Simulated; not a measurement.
## InAs (F-43m): free strain along [111] against strain, fitted and tested on a withheld row

The database entry behind the starting cell differs from later determinations by our own check (about 0.4 % short), so it need not match the best structure at ambient conditions.

System: InAs (F-43m), 1 As and 1 In in the cell. From the study “InAs (F-43m) under biaxial strain in the (111) plane”.

Method: DFT LDA, scalar-relativistic, plane waves, PAW; PAW set soft_1. Settings shared by all rows: cutoff 420 eV, 12×12×12 k-mesh, Gaussian occupations. The PAW files were made for PBE; the program adapts parts of them to the functional of the run, but their partial waves stay those of PBE, an approximation that was not tested in this session. Only the zone centre was solved, so an instability at another wavevector cannot show here. The k mesh is shifted off Γ, so the gap on the mesh misses a band edge that lies there. The shift also lowers the symmetry that the program can use, which splits degenerate modes slightly; labels are left out.

Stress is positive in compression; energies are extrapolated to zero smearing, and E0 is that at rest; the edges not held and the atoms are relaxed in each cell; all runs use 12×12×12 k points and Gaussian smearing of 0.015 eV.

Results; the value marked ? is withheld:

| strain (%) | free strain along [111] (%) |
| --- | --- |
| -4 | 2.637 |
| -3 | 1.947 |
| -2 | 1.274 |
| -1 | 0.619 |
| 0 | 0.000 |
| 1 | ? |
| 2 | -1.220 |
| 3 | -1.798 |
| 4 | -2.355 |

**Question.** What free strain along [111] should the row at strain = 1 % hold? Fit a suitable law to the other rows.

**Law.** A free edge answers a strain in proportion at first, so a cubic holds the ratio and its change. In symbols, y = c0 + c1 x + c2 x² + c3 x³, both in %, with free strain along [111] in %.

**Fit.** Least squares on 8 rows gives c0 = -0.0082074, c1 = -0.62306, c2 = 0.0092632 and c3 = -6.8474e-5.

| strain (%) | computed | fit | computed − fit |
| --- | --- | --- | --- |
| -4 | 2.637 | 2.6366 | 0.0004 |
| -3 | 1.947 | 1.9462 | 0.0008 |
| -2 | 1.274 | 1.2755 | -0.0015 |
| -1 | 0.619 | 0.6242 | -0.0052 |
| 0 | 0.000 | -0.0082 | 0.0082 |
| 2 | -1.220 | -1.2178 | -0.0022 |
| 3 | -1.798 | -1.7959 | -0.0021 |
| 4 | -2.355 | -2.3566 | 0.0016 |

At zero strain the ratio is −c1 = 0.623, the biaxial relaxation ratio of this plane.

**Prediction.** At strain = 1 % the law predicts -0.6221 %. The computed value is -0.625 %, 0.0029 below the prediction (0.5 % of it). The row lies between fitted rows, so this is an interpolation. The miss is smaller than the rms residual of the fit, 0.0037.

Wall times in the study that this comes from, which may hold more runs than are used here (LDA, InAs, 2 atoms, k-mesh 12×12×12, cutoff 420 eV), all on 4 threads of Arm Neoverse V1, shared host:

| run | runs | wall time |
| --- | --- | --- |
| cell relaxation | 10 | 8.9 to 30 s each |
| DFPT phonons | 9 | 40 to 46 s each |

[Hosts, paths, dates, database ids (printed as entryN), source tags and the programs' standing remarks are cut or masked in the printed files.]
